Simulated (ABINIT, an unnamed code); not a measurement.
# RbCl (Fm-3m): third-order response, part 2 of 3

Wanted: vibrational spectra of RbCl (Fm-3m) from linear and non-linear response.

ABINIT 10.8.3; DFT LDA, scalar-relativistic, plane waves, PseudoDojo norm-conserving pseudopotentials.

So far. Step 5 (Linear response at Γ): The acoustic modes at Γ come out as far as 0.4 cm⁻¹ from zero, where they should vanish, a small numerical error; the Born charges miss their sum rule by 9.5e-4 e, which is good. The relaxed cell has a = 6.378 Å (conventional setting).

The database entry behind the starting cell differs from later determinations by our own check (about 0.5 % short), so it need not match the best structure at ambient conditions.

## Step 6: Modes with the sum rule

anaddb reads the merged derivatives, imposes the acoustic sum rule and charge neutrality, and adds the LO-TO term along chosen directions.

Contents of anaddb.abi:

```
ddb_filepath "gamma_DDB"
output_file "anaddb.abo"
outdata_prefix "anaddb"
asr 1
chneut 1
enunit 2
eivec 1
nph1l 1
qph1l 0.0 0.0 0.0 1.0
dieflag 1
nph2l 3
qph2l 
    1.0 0.0 0.0 0.0
    0.0 0.0 1.0 0.0
    1.0 1.0 1.0 0.0
nlflag 1
ramansr 1
alphon 1
prtmbm 1
```

Contents of mrgddb.in:

```
gamma_DDB
merged
3
dfpt_gammao_DS2_DDB
dfpt_gammao_DS3_DDB
gso_DDB
```

Run with:

```sh
> mrgddb < mrgddb.in > mrgddb.log
> OMP_NUM_THREADS=1 anaddb anaddb.abi > anaddb.log
```

anaddb.abo, the main output file:

```text
[banners, grids, parts of the stress and lines that vanish by symmetry left out]
-outvars_anaddb: echo values of input variables ----------------------

 Flags :
[...]
Dielectric Tensor and Effective Charges
[...]
Effective charge tensors after
[...]
1          1       -0.000000000       -0.000000000       -0.000000000
[...]
1          2       -0.000000000       -0.000000000       -0.000000000
[...]
1          3       -0.000000000       -0.000000000       -0.000000000
[...]
2          1       -0.000000000       -0.000000000       -0.000000000
[...]
2          2       -0.000000000       -0.000000000       -0.000000000
[...]
2          3       -0.000000000       -0.000000000       -0.000000000
[...]
Phonon wavevector (reduced coordinates) :  0.00000  0.00000  0.00000
 Phonon energies in Hartree :
[...]
Phonon energies in meV     :
-  0.000000E+00  0.000000E+00  0.000000E+00  1.635560E+01  1.635560E+01
-  1.635560E+01
 Phonon frequencies in cm-1    :
-  0.000000E+00  0.000000E+00  0.000000E+00  1.319168E+02  1.319168E+02
-  1.319168E+02
 Phonon frequencies in Thz     :
-  0.000000E+00  0.000000E+00  0.000000E+00  3.954767E+00  3.954767E+00
-  3.954767E+00
 Phonon energies in Kelvin  :
-  0.000000E+00  0.000000E+00  0.000000E+00  1.897989E+02  1.897989E+02
-  1.897989E+02
[...]
-  1  0.00000000E+00  0.00000000E+00 -2.12995298E-03
-     0.00000000E+00  0.00000000E+00  0.00000000E+00
-  2  0.00000000E+00  0.00000000E+00 -2.12995240E-03
-     0.00000000E+00  0.00000000E+00  0.00000000E+00
[...]
-  1  0.00000000E+00 -2.12995298E-03  0.00000000E+00
-     0.00000000E+00  0.00000000E+00  0.00000000E+00
-  2  0.00000000E+00 -2.12995240E-03  0.00000000E+00
-     0.00000000E+00  0.00000000E+00  0.00000000E+00
[...]
-  1  2.12995298E-03  0.00000000E+00  0.00000000E+00
-     0.00000000E+00  0.00000000E+00  0.00000000E+00
-  2  2.12995240E-03  0.00000000E+00  0.00000000E+00
-     0.00000000E+00  0.00000000E+00  0.00000000E+00
[...]
-  1  0.00000000E+00  0.00000000E+00  1.37180788E-03
-     0.00000000E+00  0.00000000E+00  0.00000000E+00
-  2  0.00000000E+00  0.00000000E+00 -3.30709463E-03
-     0.00000000E+00  0.00000000E+00  0.00000000E+00
[...]
-  1  0.00000000E+00 -1.37180788E-03  0.00000000E+00
-     0.00000000E+00  0.00000000E+00  0.00000000E+00
-  2 -1.13112180E-07  3.30709462E-03  0.00000000E+00
-     0.00000000E+00  0.00000000E+00  0.00000000E+00
[...]
-  1  1.37180788E-03  0.00000000E+00  0.00000000E+00
-     0.00000000E+00  0.00000000E+00  0.00000000E+00
-  2 -3.30709462E-03 -1.13112120E-07  0.00000000E+00
-     0.00000000E+00  0.00000000E+00  0.00000000E+00
[...]
-     1          0.000000    -0.000000    -0.000000     0.000000
-     2         -0.000000    -0.000000     0.000000     0.000000
-     3          0.000000     0.000000    -0.000000     0.000000
-     4         -0.000000    -0.000000     1.513220     1.513220
-     5         -0.000000    -1.513220     0.000000     1.513220
-     6          1.513220     0.000000     0.000000     1.513220
[...]
-   1     Real    0.0000E+00  0.0000E+00  0.0000E+00  0.0000E+00  0.0000E+00  0.0000E+00  0.0000E+00
[...]
-   2     Real    0.0000E+00  0.0000E+00  0.0000E+00  0.0000E+00  0.0000E+00  0.0000E+00  0.0000E+00
[...]
-   3     Real    0.0000E+00  0.0000E+00  0.0000E+00  0.0000E+00  0.0000E+00  0.0000E+00  0.0000E+00
[...]
-   4     Real    0.0000E+00  0.0000E+00  2.9353E-05  0.0000E+00  0.0000E+00  0.0000E+00  2.9353E-05
[...]
-   5     Real    0.0000E+00  2.9353E-05  0.0000E+00  0.0000E+00  0.0000E+00  0.0000E+00  2.9353E-05
[...]
-   6     Real    2.9353E-05  0.0000E+00  0.0000E+00  0.0000E+00  0.0000E+00  0.0000E+00  2.9353E-05
[...]
-         0.000000000       0.000000000       0.000000000
-         0.000000000       0.000000000       0.000000000
[...]
Phonon at Gamma, with non-analyticity in the
[...]
Phonon energies in Hartree :
[...]
Phonon energies in meV     :
-  0.000000E+00  0.000000E+00  0.000000E+00  1.635560E+01  1.635560E+01
-  2.270015E+01
 Phonon frequencies in cm-1    :
-  0.000000E+00  0.000000E+00  0.000000E+00  1.319168E+02  1.319168E+02
-  1.830890E+02
 Phonon frequencies in Thz     :
-  0.000000E+00  0.000000E+00  0.000000E+00  3.954767E+00  3.954767E+00
-  5.488872E+00
 Phonon energies in Kelvin  :
-  0.000000E+00  0.000000E+00  0.000000E+00  1.897989E+02  1.897989E+02
-  2.634243E+02
[...]
-  1  0.00000000E+00  0.00000000E+00 -2.12995298E-03
[...]
-  2  0.00000000E+00  0.00000000E+00 -2.12995240E-03
[...]
Phonon at Gamma, with non-analyticity in the
[...]
Phonon energies in Hartree :
[...]
Phonon energies in meV     :
-  0.000000E+00  0.000000E+00  0.000000E+00  1.635560E+01  1.635560E+01
-  2.270015E+01
 Phonon frequencies in cm-1    :
-  0.000000E+00  0.000000E+00  0.000000E+00  1.319168E+02  1.319168E+02
-  1.830890E+02
 Phonon frequencies in Thz     :
-  0.000000E+00  0.000000E+00  0.000000E+00  3.954767E+00  3.954767E+00
-  5.488872E+00
 Phonon energies in Kelvin  :
-  0.000000E+00  0.000000E+00  0.000000E+00  1.897989E+02  1.897989E+02
-  2.634243E+02
[...]
Phonon at Gamma, with non-analyticity in the
[...]
Phonon energies in Hartree :
[...]
Phonon energies in meV     :
-  0.000000E+00  0.000000E+00  0.000000E+00  1.635560E+01  1.635560E+01
-  2.270015E+01
 Phonon frequencies in cm-1    :
-  0.000000E+00  0.000000E+00  0.000000E+00  1.319168E+02  1.319168E+02
-  1.830890E+02
 Phonon frequencies in Thz     :
-  0.000000E+00  0.000000E+00  0.000000E+00  3.954767E+00  3.954767E+00
-  5.488872E+00
 Phonon energies in Kelvin  :
-  0.000000E+00  0.000000E+00  0.000000E+00  1.897989E+02  1.897989E+02
-  2.634243E+02
[...]
-  1  3.46080276E-07 -2.12995266E-03 -1.07438637E-06
[...]
-  2  3.45986384E-07 -2.12995217E-03 -1.07447987E-06
[...]
-  1  2.12995291E-03  3.45894161E-07  2.59983032E-07
[...]
-  2  2.12995242E-03  3.45987858E-07  2.60076752E-07
[...]
-  1  1.52589286E-04  8.84676642E-04 -1.03726593E-03
[...]
-  2 -3.67855599E-04 -2.13273988E-03  2.50059548E-03
[...]
-  1  1.10963406E-03 -6.86963228E-04 -4.22670832E-04
[...]
-  2 -2.67505741E-03  1.65610100E-03  1.01895641E-03
[...]
-         0.000000000       0.000000000       0.000000000
-         0.000000000       0.000000000       0.000000000
[...]
-         0.000000000       0.000000000       0.000000000
-         0.000000000       0.000000000       0.000000000
-         0.000000000       0.000000000       0.000000000
[...]
-         0.000000000       0.000000000       0.000000000
-         0.000000000       0.000000000       0.000000000
-         0.000000000       0.000000000       0.000000000
[...]
Direction                     Dielectric constant
[...]
0.00000   0.00000   1.00000      4.85085276
   1.00000   1.00000   1.00000      4.85085276
-
```

Numbers from this step:

| Quantity | Value |
| --- | --- |
| mean static dielectric constant | 4.851 |
| highest mode moved by the LO-TO term | 183.1 cm⁻¹ |

No LO-TO term; unit eigenvectors of the mass-weighted matrix, from anaddb's displacements. The modes at Γ (shares of kinetic energy by element, %):

```
mode  frequency (cm⁻¹)  symmetry  Rb %  Cl %
   1               0.0  acoustic    71    29
   2               0.0  acoustic    71    29
   3               0.0  acoustic    71    29
   4             131.9       T1u    29    71
   5             131.9       T1u    29    71
   6             131.9       T1u    29    71
```

Displacements in mode 4 (131.9 cm⁻¹), the largest set to 1:
```
Rb1  0.00  0.00  0.41
Cl2  0.00  0.00 -1.00
```

Trace of the oscillator strength, degenerate modes summed. Infrared lines, with heights relative to the strongest:

```
position (cm⁻¹)  lines merged  IR intensity, relative
            132             3                     100
```

Static dielectric tensor (ions relaxed, fixed cell):

```
4.85 0.00 0.00
0.00 4.85 0.00
0.00 0.00 4.85
```

The rule moves no optical mode by more than 0.1 cm⁻¹.

## Step 7: Sum rules set otherwise (asr 0)

Without the rule the raw error of the acoustic modes shows.

Changes to anaddb.abi since step 6:

```diff
@@ -3,4 +3,4 @@
 outdata_prefix "anaddb"
-asr 1
-chneut 1
+asr 0
+chneut 0
 enunit 2
```

mrgddb.in is that of step 6.

anaddb.abo, the main output file:

```text
[banners, grids, parts of the stress and lines that vanish by symmetry left out]
-outvars_anaddb: echo values of input variables ----------------------

 Flags :
[...]
Dielectric Tensor and Effective Charges
[...]
Effective charge tensors after
[...]
1          1       -0.000000000       -0.000000000       -0.000000000
[...]
1          2       -0.000000000       -0.000000000       -0.000000000
[...]
1          3       -0.000000000       -0.000000000       -0.000000000
[...]
2          1       -0.000000000       -0.000000000       -0.000000000
[...]
2          2       -0.000000000       -0.000000000       -0.000000000
[...]
2          3       -0.000000000       -0.000000000       -0.000000000
[...]
Phonon wavevector (reduced coordinates) :  0.00000  0.00000  0.00000
 Phonon energies in Hartree :
[...]
Phonon energies in meV     :
-  5.079969E-02  5.079970E-02  5.079974E-02  1.635578E+01  1.635578E+01
-  1.635578E+01
 Phonon frequencies in cm-1    :
-  4.097271E-01  4.097272E-01  4.097276E-01  1.319182E+02  1.319182E+02
-  1.319182E+02
 Phonon frequencies in Thz     :
-  1.228331E-02  1.228331E-02  1.228332E-02  3.954809E+00  3.954809E+00
-  3.954809E+00
 Phonon energies in Kelvin  :
-  5.895059E-01  5.895061E-01  5.895066E-01  1.898009E+02  1.898009E+02
-  1.898009E+02
[...]
-  1  0.00000000E+00  0.00000000E+00  2.12997028E-03
-     0.00000000E+00  0.00000000E+00  0.00000000E+00
-  2  0.00000000E+00  0.00000000E+00  2.12991071E-03
-     0.00000000E+00  0.00000000E+00  0.00000000E+00
[...]
-  1  0.00000000E+00  2.12997028E-03  0.00000000E+00
-     0.00000000E+00  0.00000000E+00  0.00000000E+00
-  2  0.00000000E+00  2.12991071E-03  0.00000000E+00
-     0.00000000E+00  0.00000000E+00  0.00000000E+00
[...]
-  1  2.12997028E-03  0.00000000E+00  0.00000000E+00
-     0.00000000E+00  0.00000000E+00  0.00000000E+00
-  2  2.12991071E-03  0.00000000E+00  0.00000000E+00
-     0.00000000E+00  0.00000000E+00  0.00000000E+00
[...]
-  1  0.00000000E+00  0.00000000E+00 -1.37178103E-03
-     0.00000000E+00  0.00000000E+00  0.00000000E+00
-  2  0.00000000E+00  0.00000000E+00  3.30712148E-03
-     0.00000000E+00  0.00000000E+00  0.00000000E+00
[...]
-  1  0.00000000E+00  1.37178103E-03  0.00000000E+00
-     0.00000000E+00  0.00000000E+00  0.00000000E+00
-  2  0.00000000E+00 -3.30712148E-03  0.00000000E+00
-     0.00000000E+00  0.00000000E+00  0.00000000E+00
[...]
-  1  1.37178103E-03  0.00000000E+00  0.00000000E+00
-     0.00000000E+00  0.00000000E+00  0.00000000E+00
-  2 -3.30712148E-03  0.00000000E+00  0.00000000E+00
-     0.00000000E+00  0.00000000E+00  0.00000000E+00
[...]
-     1          0.000000     0.000000     0.000696     0.000696
-     2          0.000000     0.000696     0.000000     0.000696
-     3          0.000696    -0.000000     0.000000     0.000696
-     4         -0.000000    -0.000000    -1.512957     1.512957
-     5         -0.000000     1.512957    -0.000000     1.512957
-     6          1.512957     0.000000     0.000000     1.512957
[...]
-   1     Real    0.0000E+00  0.0000E+00  4.3988E-12  0.0000E+00  0.0000E+00  0.0000E+00  4.3988E-12
[...]
-   2     Real    0.0000E+00  4.3988E-12  0.0000E+00  0.0000E+00  0.0000E+00  0.0000E+00  4.3988E-12
[...]
-   3     Real    4.3988E-12  0.0000E+00  0.0000E+00  0.0000E+00  0.0000E+00  0.0000E+00  4.3988E-12
[...]
-   4     Real    0.0000E+00  0.0000E+00  2.9343E-05  0.0000E+00  0.0000E+00  0.0000E+00  2.9343E-05
[...]
-   5     Real    0.0000E+00  2.9343E-05  0.0000E+00  0.0000E+00  0.0000E+00  0.0000E+00  2.9343E-05
[...]
-   6     Real    2.9343E-05  0.0000E+00  0.0000E+00  0.0000E+00  0.0000E+00  0.0000E+00  2.9343E-05
[...]
-         0.000000000       0.000000000       0.000000000
-         0.000000000       0.000000000       0.000000000
[...]
Phonon at Gamma, with non-analyticity in the
[...]
Phonon energies in Hartree :
[...]
Phonon energies in meV     :
-  5.079969E-02  5.079970E-02  5.098916E-02  1.635578E+01  1.635578E+01
-  2.269842E+01
 Phonon frequencies in cm-1    :
-  4.097271E-01  4.097272E-01  4.112553E-01  1.319182E+02  1.319182E+02
-  1.830751E+02
 Phonon frequencies in Thz     :
-  1.228331E-02  1.228331E-02  1.232912E-02  3.954809E+00  3.954809E+00
-  5.488453E+00
 Phonon energies in Kelvin  :
-  5.895059E-01  5.895061E-01  5.917047E-01  1.898009E+02  1.898009E+02
-  2.634042E+02
[...]
-  1  0.00000000E+00  0.00000000E+00 -2.12997028E-03
[...]
-  2  0.00000000E+00  0.00000000E+00 -2.12991071E-03
[...]
Phonon at Gamma, with non-analyticity in the
[...]
Phonon energies in Hartree :
[...]
Phonon energies in meV     :
-  5.079970E-02  5.079974E-02  5.098911E-02  1.635578E+01  1.635578E+01
-  2.269842E+01
 Phonon frequencies in cm-1    :
-  4.097272E-01  4.097276E-01  4.112549E-01  1.319182E+02  1.319182E+02
-  1.830751E+02
 Phonon frequencies in Thz     :
-  1.228331E-02  1.228332E-02  1.232911E-02  3.954809E+00  3.954809E+00
-  5.488453E+00
 Phonon energies in Kelvin  :
-  5.895061E-01  5.895066E-01  5.917040E-01  1.898009E+02  1.898009E+02
-  2.634042E+02
[...]
Phonon at Gamma, with non-analyticity in the
[...]
Phonon energies in Hartree :
[...]
Phonon energies in meV     :
-  5.079970E-02  5.079973E-02  5.098913E-02  1.635578E+01  1.635578E+01
-  2.269842E+01
 Phonon frequencies in cm-1    :
-  4.097272E-01  4.097275E-01  4.112551E-01  1.319182E+02  1.319182E+02
-  1.830751E+02
 Phonon frequencies in Thz     :
-  1.228331E-02  1.228332E-02  1.232912E-02  3.954809E+00  3.954809E+00
-  5.488453E+00
 Phonon energies in Kelvin  :
-  5.895060E-01  5.895064E-01  5.917043E-01  1.898009E+02  1.898009E+02
-  2.634042E+02
[...]
-  1  1.72619733E-03 -1.04555031E-03 -6.81058525E-04
[...]
-  2  1.72614900E-03 -1.04552112E-03 -6.81039534E-04
[...]
-  1  1.22979297E-03  1.22953386E-03  1.22944752E-03
[...]
-  2  1.23026144E-03  1.23000233E-03  1.22991600E-03
[...]
-  1  1.52577020E-04  8.84665071E-04 -1.03724209E-03
[...]
-  2 -3.67836213E-04 -2.13277104E-03  2.50060726E-03
[...]
-  1  1.10961362E-03 -6.86942384E-04 -4.22671233E-04
[...]
-  2 -2.67508221E-03  1.65609661E-03  1.01898560E-03
[...]
-         0.000000000       0.000000000       0.000000000
-         0.000000000       0.000000000       0.000000000
[...]
-         0.000000000       0.000000000       0.000000000
-         0.000000000       0.000000000       0.000000000
-         0.000000000       0.000000000       0.000000000
[...]
-         0.000000000       0.000000000       0.000000000
-         0.000000000       0.000000000       0.000000000
-         0.000000000       0.000000000       0.000000000
[...]
Direction                     Dielectric constant
[...]
0.00000   0.00000   1.00000      4.85001027
   1.00000   1.00000   1.00000      4.85001027
-
```

Read from the output:

```yaml
mean_static_dielectric_constant: 4.85
```

Zone-centre frequencies as printed; negative means imaginary. Modes:

```
mode  frequency (cm⁻¹)
   1              0.41
   2              0.41
   3              0.41
   4             131.9
   5             131.9
   6             131.9
```

(Part 2 of 3 ends here.)

[Host names and launcher messages were left out of these logs when they were recorded.]

[Logs are printed without paths, hosts, clocks, repeated set-up lines and the standing remarks that a program may print on its own settings, such as how far it seeks lower states.]

[Hosts, paths, dates, database ids (printed as entryN), source tags and the programs' standing remarks are cut or masked in the printed files.]
